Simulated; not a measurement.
The system is EuTiO3, space group Pm-3m.

```yaml
crystal:
  lattice:
    - [7.81000, 0.00000, 0.00000]
    - [3.90500, 3.90500, 0.00000]
    - [3.90500, 0.00000, 3.90500]
  atoms:
    - { symbol: Eu, position: [0.00000, 0.00000, 0.00000] }
    - { symbol: Eu, position: [0.50000, 0.00000, 0.00000] }
    - { symbol: Ti, position: [0.75000, 0.50000, 0.50000] }
    - { symbol: Ti, position: [0.25000, 0.50000, 0.50000] }
    - { symbol: O, position: [0.00000, 0.50000, 0.00000] }
    - { symbol: O, position: [0.50000, 0.50000, 0.00000] }
    - { symbol: O, position: [0.50000, 0.50000, 0.50000] }
    - { symbol: O, position: [0.00000, 0.50000, 0.50000] }
    - { symbol: O, position: [0.00000, 0.00000, 0.50000] }
    - { symbol: O, position: [0.50000, 0.00000, 0.50000] }
```

Computed with an electronic-structure code: PBE with U = 6 eV on Eu f and U = 3 eV on Ti d; plane-wave spin-polarised DFT, collinear, default PAW files, self-consistent single point. Settings: cutoff 420 eV, 4×8×8 k-mesh, Fermi-Dirac occupations, smearing width 0.1 eV, search for lower states off, initial order antiferro q=(1/2,1/2,1/2) +-+-, supercell matrix ([2, 0, 0], [1, 1, 0], [1, 0, 1]), start orbitals matrices of the lowest run, starting moments 7 -7 1 -1 0 0 0 0 0 0 μB. Functional: PBE with U = 6 eV on Eu f and U = 3 eV on Ti d. The cell is a database entry; whether it is the phase that this substance takes at low temperature was not checked, so the results belong to this structure alone. The program's own search for lower states was off in the run that this rests on. The 4f shell is half filled, so it carries no orbital moment to first order.

Question: Give the site moment at this level of theory.

By Hund's rule a half-filled 4f shell holds seven parallel spins, so Eu carries about 7 μB. Opposed moments of equal size cancel, so the cell has no net moment. Symmetry leaves 3 kinds of site among the 10 atoms, and equivalent atoms carry values of equal size. Of the site moment by atom, the largest in size is 6.82 μB, on Eu1.

Site moment by atom:

```
atom  site moment (μB)
 Eu1              6.82
 Eu2             -6.82
 Ti3              0.00
 Ti4              0.00
  O5              0.00
  O6              0.00
  O7              0.00
  O8              0.00
  O9              0.00
 O10              0.00
```

Cost of the run (SCF, PBE+U, spin-polarised, EuTiO3, 10 atoms, k-mesh 4×8×8, cutoff 420 eV): 25 s of wall time on 4 threads of Arm Neoverse N1, shared host.

[Logs and program files are shortened in this print: banners, set-up blocks, solver, clock and traceback lines can be left out without a mark of their own.]

[Logs are printed without paths, hosts, clocks, repeated set-up lines and the standing remarks that a program may print on its own settings, such as how far it seeks lower states.]

[Hosts, paths, dates, database ids (printed as entryN), source tags and the programs' standing remarks are cut or masked in the printed files.]

[Where a cell is said to come from a database of computed structures, the database is the Materials Project.]
